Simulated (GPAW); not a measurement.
**SnS2 (P-3m1): refractive index against wavelength**

The refractive index of SnS2 (P-3m1) along x below the direct gap (1.96 eV on the mesh) is read from one computed spectrum, n = √(Re ε). x, y and z are the Cartesian axes of the input cell.

It takes space group P-3m1 (No. 164, trigonal). The conventional cell has a = 3.639 Å, b = 3.639 Å, c = 5.868 Å, α = 90.00°, β = 90.00°, γ = 120.00°. Sn on site a is surrounded by 6 S at 2.56 Å. S on site d is surrounded by 3 Sn at 2.56 Å.

Method: GPAW 26.7.0, PBE, RPA, k-mesh 11×11×6, local fields up to 60 eV, Lorentzian half width 0.15 eV.

Launch of the response step: `OMP_NUM_THREADS=1 python df.py`. The run took 4.9 min, its band step included, on 1 thread of Arm Neoverse V2 (shared host).

```tsv
wavelength (nm)	photon energy E (eV)	n
3000	0.413	2.8291
2000	0.620	2.8426
1550	0.800	2.8594
1310	0.946	?
1064	1.165	2.9109
```

In the single-oscillator model n² − 1 = E₀E_d/(E₀² − E²), so 1/(n² − 1) = E₀/E_d − E²/(E₀E_d) is linear in E².

Working, on the rows shown:

| x = E² (eV²) | y = 1/(n² − 1) |
| --- | --- |
| 0.170801 | 0.142779 |
| 0.384302 | 0.141235 |
| 0.639837 | 0.13935 |
| 1.35784 | 0.133809 |

Means: x̄ = 0.6382, ȳ = 0.13929. Σ(x − x̄)(y − ȳ) = -0.006069, Σ(x − x̄)² = 0.8008. Slope = -0.006069 / 0.8008 = -0.007579; intercept = ȳ − slope · x̄ = 0.14413. Turned back into n, the line misses the rows shown by at most 0.00062.

**Question.** Fill in the last column of the withheld row.

**Answer.** At x = 0.89576 the line gives y = 0.13734, that is 2.8777. The run gave 2.8770, so the interpolation is off by 0.00069, 0.8 % of the range in the table.

Refitted with all rows, the slope is -0.007561 and the intercept 0.14413. These give E₀ = √(intercept/−slope) = 4.37 eV and E_d = E₀/intercept = 30.3 eV; E₀ is 2.2 times the direct gap. The electronic limit at long wavelengths, without lattice vibrations, is n = √(1 + 1/intercept) = 2.817. The cell comes from an older database entry, whose edges can be off by a per cent or so. Excitons are left out; PBE gaps are as a rule too small. The values come from a sum over the points of one k-mesh and carry its error, which grows as the direct gap shrinks. Spin-orbit coupling is left out.

[Logs are printed without paths, hosts, clocks, repeated set-up lines and the standing remarks that a program may print on its own settings, such as how far it seeks lower states.]
